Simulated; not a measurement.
# Charge state +1 of V_Na in NaGaSi2O6 (C2/c), part 2 of 2

Aim: the structure, spin and electronic states of V_Na in NaGaSi2O6 (C2/c) with charge +1. The model is a cell of 40 host atoms with 1 Na taken out.

Plane-wave PAW DFT, PBEsol; relaxation and single points of a defect supercell at fixed charge in a uniform background.

So far: Set-up; Relaxation, PBEsol.

**3. Single point**

Level of this step: plane-wave PAW DFT, PBEsol; single point of a charged defect supercell on the structure relaxed with PBEsol; PAW set soft_1.

This run also reports how far each state near the gap is spread.

Contents of qp1.point/input.yaml:

```yaml
crystal:
  checkpoint: "../qp1.relax_smeared.run"
  host: checkpoint
total_charge: 1
basis:
  ecutwfc: 420
  xc_grid: 2
hamiltonian:
  xc: pbesol
  pseudopotentials: { kind: paw, paw: { folder: soft_1 }, xc_functional: pbe }
kpoints:
  mp_grid: { grid: [1, 1, 1] }
scf:
  occupations: { method: fermi_dirac, width: 0.01 }
  max_iter: 60
output:
  forces: true
  eigenvalues: true
  charged_corrections:
    epsilon: [3.09, 3.09, 3.12]
    static_epsilon: [[8.29, 0.0, -0.27], [0.0, 7.97, 0.0], [-0.27, 0.0, 8.09]]
    defect_position: [0.300183, 0.699817, 0.625]
  eigenstates: { localisation: true }
  populations: true
  band_densities: [{ bands: [v1, v1] }, { bands: [c1, c1] }]
  write_density: true
  write_potential: true
  volumetric_format: npy
checkpoint:
  read: "../qp1.relax_smeared.run"
  write: "../qp1.point.run"
  compress: false
  write_wavefunctions: false
  write_every: 100000
```

On the command line:

```sh
$ dft run input.yaml --threads 4 --pin off --max-ram 15073MiB --backend cpu --events-out ev --progress --plain --runs-dir out
```

Numbers of over 12 decimals in the logs are rounded to 6 here.

Log:

```text
[...]
crystal.checkpoint: the structure is that of <dir>, a `relax` run, at its step 6: its result, under pbesol at a charge of 1 e; 39 atoms read, 0 with a starting moment; crystal.structure_sha256 for this input is
[...]
Crystal: 39 atoms, lattice volume = 421.622 Å³
Basis set: ecut = 420 eV, 8229 PW (Γ), exchange–correlation on 90×90×144 points (8 copies of the dense FFT grid, shifted against one another)
Bands: 166, of which v1, the nominal top of the filled ones, is band 127 counted from 1 (126 counted from 0)
Symmetry: 1 space group operations
[...]
k-points: 1
[...]
Stability of the state it starts from, as read at its close in the unpolarized treatment: not read negative (Ritz values of 1 − χ₀K, real part plus size of imaginary part, from 1.0 to 1.1, by its mixing steps under no symmetry)
[...]
SCF iter   1: F=—  HF=-37871.906944 eV  |F-HF|=—  |Δ(HF+E_count)|=         —  Δρ=3.94e-6  dr2=8.42e-8  ethr=1.05e-10  ⟨swp⟩=3.0  Hψ=402  notcnv=0
[...]
SCF iter   2: F=-37871.906944 eV  HF=-37871.906944 eV  |F-HF|=5.65e-8  |Δ(HF+E_count)|=  8.95e-10  Δρ=4.08e-6  dr2=6.44e-8  ethr=3.31e-11  ⟨swp⟩=7.0  Hψ=884  notcnv=0
SCF 1 converged in 2 iterations: F = -37871.906944 eV  dr2 = 6.44e-8
[...]
SCF converged after 2 iterations
Free energy (F): -37871.906944 eV
[...]
Internal energy: -37871.877805 eV  (E = F + TS)
E sigma→0 (E₀):  -37871.892374 eV
Entropy (-TS):   -0.029138 eV (-0.747 meV/atom)
Fermi energy:    4.970584 eV
[...]
--- Forces (eV/Å), atoms counted from 1 ---
  atom   1  Na     0.00065852     0.00110788     0.00061471
  atom   2  Na    -0.00059045    -0.00052348    -0.00403613
  [... 2 atoms left out ...]
  atom   5  Si     0.00350398    -0.00289104     0.00130912
  [... 3 atoms left out ...]
  atom   9  O      0.00097021    -0.00093201     0.00158082
  [... 4 atoms left out ...]
  atom  14  O      0.00131097    -0.00233476    -0.00146718
  [... 11 atoms left out ...]
  atom  26  Si    -0.00462568    -0.00454380    -0.00454253
  [... 2 atoms left out ...]
  atom  29  O     -0.00112182    -0.00080669    -0.00057478
  atom  30  O      0.00154941     0.00138088    -0.00283424
  atom  31  O     -0.00133329     0.00189190     0.00472681
  atom  32  O     -0.00159894    -0.00108415     0.00117735
  [... 3 atoms left out ...]
  atom  36  O      0.00373133     0.00006714     0.00260408
  atom  37  O     -0.00268063     0.00075174    -0.00066696
  [... 2 atoms left out ...]
  max |Σ_I F_I| component: 6.47e-5 eV/Å
--- Charged-cell corrections in eV (Makov–Payne, q = +1.000 e, ε = [3.090, 3.090, 3.120] of the electrons, [[8.290, 0.000, -0.270], [0.000, 7.970, 0.000], [-0.270, 0.000, 8.090]] with the ions) ---
[...]
F Makov-Payne    = n/a  (the rows are of the electrons' constant alone; dft place-levels tells what screens the charge)
[...]
--- Band table (eV) ---
[...]
--- Löwdin populations: 39 sites ---
  site symbol       q [e]
     0     Na      8.2069
     1     Na      8.2077
  [... 2 atoms left out ...]
     4     Si      2.3501
  [... 3 atoms left out ...]
     8      O      6.7092
  [... 4 atoms left out ...]
    13      O      6.6457
  [... 11 atoms left out ...]
    25     Si      2.3501
  [... 2 atoms left out ...]
    28      O      6.7092
    29      O      6.6806
    30      O      6.6807
    31      O      6.6458
  [... 3 atoms left out ...]
    35      O      6.6635
    36      O      6.6635
  [... 2 atoms left out ...]
  spilling = 0.007998 (of n_electrons = 254.000000)
--- Band densities, each state counted as filled ---
  window                                       electrons  max residual (eV)  cut levels
  bands: [v1, v1]                               2.000000             2.5e-9           0
  bands: [c1, c1]                               2.000000             2.8e-9           0
```

Wall time 2 s (4 threads of Arm Neoverse V1, shared host); peak memory 0.55 GiB; 6.2 s of CPU time.

From eigenstates.tsv, first k-point; energies on the run's zero. The participation number counts the atoms that a state is spread over, of 39; bands count from 0.

```csv
spin,band,energy (eV),occupation,participation,largest share on,share
both,122,4.704,2.00,13.4,O15,0.13
both,123,4.760,2.00,12.5,O15,0.14
both,124,4.894,2.00,14.6,O32,0.12
both,125,4.942,1.89,13.7,O15,0.12
both,126,4.961,1.44,20.9,O14,0.08
both,127,4.977,0.68,13.9,O34,0.12
both,128,9.767,0.00,33.1,Ga3,0.06
both,129,11.412,0.00,12.6,Ga4,0.17
both,130,11.456,0.00,12.9,Ga3,0.18
both,131,12.193,0.00,17.3,Ga22,0.11
both,132,12.954,0.00,33.8,Ga3,0.05
```

Löwdin populations of the atoms near the centre, and their excess over far atoms of the same element, which can also hold differences between inequivalent host sites (the log counts sites from 0):

```csv
atom,distance from the centre (Å),electrons,excess
O31,2.40,6.681,-0.033
O30,2.41,6.681,-0.033
O37,2.44,6.663,-0.050
O36,2.45,6.663,-0.050
O32,2.55,6.646,-0.068
O14,2.55,6.646,-0.068
O9,2.82,6.709,-0.005
O29,2.84,6.709,-0.005
```

Valence density in the ab plane at fractional z = 0.625, through the centre, with atoms of Ga and Si and O within 0.45 Å of it. It is the smooth field of the valence electrons, not physical close to the nuclei.

Ten steps, logarithmic in the rise over the least value, from '_' (0 e/Å³) to '@' (32 e/Å³), each cell a mean:
```
..__........________......____..::::
..____________________________..::::
::__________________________..::----
::..________________________..::----
::______________________......::----
..____________________..........::::
______________________....____......
________________________............
__________________________..::----::
..________________________..--==++--
::________________________..--++**++
::________......__________..::++**++
..________..........________..------
..______....____..::::::..__....::::
........::....__::--====--....--++--
::..::::--::....::==++**==::::**@@##
--..::----::......--++**==::::##@@%%
::..::----::..__..::--==--....==**++
```
Columns run along a (6.5 Å), rows up along b (6.5 Å). Atoms in or near the plane, at fractional coordinates: Ga at (0.91, 0.09), Si at (0.79, 0.62), Si at (0.38, 0.20), O at (0.62, 0.11), O at (0.89, 0.38).

Electrostatic potential energy in the ab plane at fractional z = 0.625, through the centre, with atoms of Ga and Si and O within 0.45 Å of it. With pseudopotentials it is smooth inside the atoms' cores, unlike the true potential.

Values in eV, 10 rows by 16 columns, each cell a mean:
```
  4   9  11  12  12  12  12  12  12  12  11  11   9   4   1   1
  8  12  13  13  13  13  13  13  13  12  11   9   8   7  -1  -4
  9  13  13  14  13  13  13  13  12  10   5  -7 -15 -11  -4  -1
 10  13  13  13  13  13  13  13  12   9  -2 -26 -15 -20 -20   3
 10  12  13  13  13  13  13  13  12  10   4 -13 -22 -23 -14   4
  8  12  12  12  11  10  10  10  11  11  10   8   3 -20 -28 -17
  7  12  11   8   1 -10 -12  -3   6  10  11  11   9 -12 -26 -20
  5   9   9   4 -16 -24 -15 -25  -6   3   6  10   7   1   0   1
  1   4   5  -1  -7 -21 -22 -21 -17 -28 -26  -6  -1   8  13  12
  1   3   2  -8   1   5   3   5   0 -17 -19  -3   0   5  13  12
```
Columns run along a (6.5 Å; values clipped at the 3rd and 97th percentile), rows up along b (6.5 Å). Atoms in or near the plane, at fractional coordinates: Ga at (0.91, 0.09), Si at (0.79, 0.62), Si at (0.38, 0.20), O at (0.62, 0.11), O at (0.89, 0.38).

**4. A series in cutoff**

Contents of qp1.s0/input.yaml:

```yaml
crystal:
  checkpoint: "../qp1.relax_smeared.run"
  host: checkpoint
total_charge: 1
basis:
  ecutwfc: 250
  xc_grid: 2
hamiltonian:
  xc: pbesol
  pseudopotentials: { kind: paw, paw: { folder: soft_1 }, xc_functional: pbe }
kpoints:
  mp_grid: { grid: [1, 1, 1] }
scf:
  occupations: { method: fermi_dirac, width: 0.01 }
  max_iter: 60
output:
  forces: true
  eigenvalues: true
  charged_corrections:
    epsilon: [3.09, 3.09, 3.12]
    static_epsilon: [[8.29, 0.0, -0.27], [0.0, 7.97, 0.0], [-0.27, 0.0, 8.09]]
    defect_position: [0.300183, 0.699817, 0.625]
checkpoint:
  write: "../qp1.s0.run"
  compress: false
  write_wavefunctions: false
  write_every: 100000
```

Single points on the same structure, on Arm Neoverse V1, shared host:

```csv
setting,threads,energy less the last (eV),largest force (eV/Å),SCF cycles,time,peak memory (GiB)
250,4,38.2841,0.249,31,3.7 s,0.41
300,4,8.6803,0.049,31,4.5 s,0.46
350,4,1.6680,0.013,32,5.2 s,0.49
600,4,0.0127,0.009,32,9.1 s,0.77
700,4,0.0063,0.009,31,11 s,0.89
800,4,0.0000,0.009,33,13 s,0.99
```

From the caveats of place-levels on the PBEsol run of this state at the zone centre alone, each cut to its opening words:

- charge +1: it parts from the run at its places by a charge that spreads by about 4.9 Å along one vector (1.7 Å or more is wide), by its potential at epsilon [3.09, 3.09, [...]
- charge +1: its only k-point is the zone centre, where a defect's energies can be off by tenths of an eV or more
- charge +1: the far atoms show a dipole or second moment of the defect's charge, for which the correction takes or leaves out 0.19 eV: further moments aren't read, and the [...]
- charge +1: its displacements don't fall off away from the defect: farther atoms stand 0.012 Å off the host's places

**5. Outcome**

| Property | Result |
| --- | --- |
| charge | +1 |
| total moment | none, the run has no spin polarisation |
| energy over the lowest state of this charge, uncorrected | 0.15 eV |
| energy gained in the first finished relaxation of this state as set up | 1.78 eV, from the randomly displaced start |
| largest displacement from the ideal sites | 0.15 Å |
| atoms nearest to the centre | O 2.40, O 2.41, O 2.44, O 2.45, O 2.55, O 2.55 Å |
| states at the filling edge | filled in part |

What this shows: At charge +1 the cell relaxes by 1.78 eV from its start (a figure that depends in part on that start) in its first finished relaxation; after the last one (PBEsol) atoms stand up to 0.15 Å from the ideal sites. place-levels (PBEsol) holds charge +1 at 2 μB (lowest) and 0 μB (0.07 eV over the lowest), and puts (+1/0) at 0.00 eV (with band filling) above the valence top, with a gap of 4.43 eV. Another run of this charge, with another spin or start, lies 0.15 eV lower under PBEsol at the zone centre alone, a margin that sampling or further relaxation can turn. The energy fell by 1.780 eV from the randomly displaced start; against the sites as typed, O14 ends farthest off, by 0.15 Å, once the mean shift is taken out. Under PBEsol at the zone centre alone, some levels at the filling edge are filled in part, under a smearing of 0.01 eV. Fixed occupations did not converge here, and a width of 0.01 eV did. Limits: sampling at the zone centre alone can move energies of charged and open-shell states by tenths of an eV or more in cells of this size; the images are only 6.5 Å apart; PBEsol makes the gap too small and tends to spread out bound carriers.

[Logs are printed without paths, hosts, clocks, repeated set-up lines and the standing remarks that a program may print on its own settings, such as how far it seeks lower states.]

[Hosts, paths, dates, database ids (printed as entryN), source tags and the programs' standing remarks are cut or masked in the printed files.]

[A defect's name tells the site on which it was built; relaxed atoms can leave that site.]

[For some hosts the program warned that the k-mesh of the response run may be too coarse for force constants and the static dielectric constant; such warnings are not shown here.]
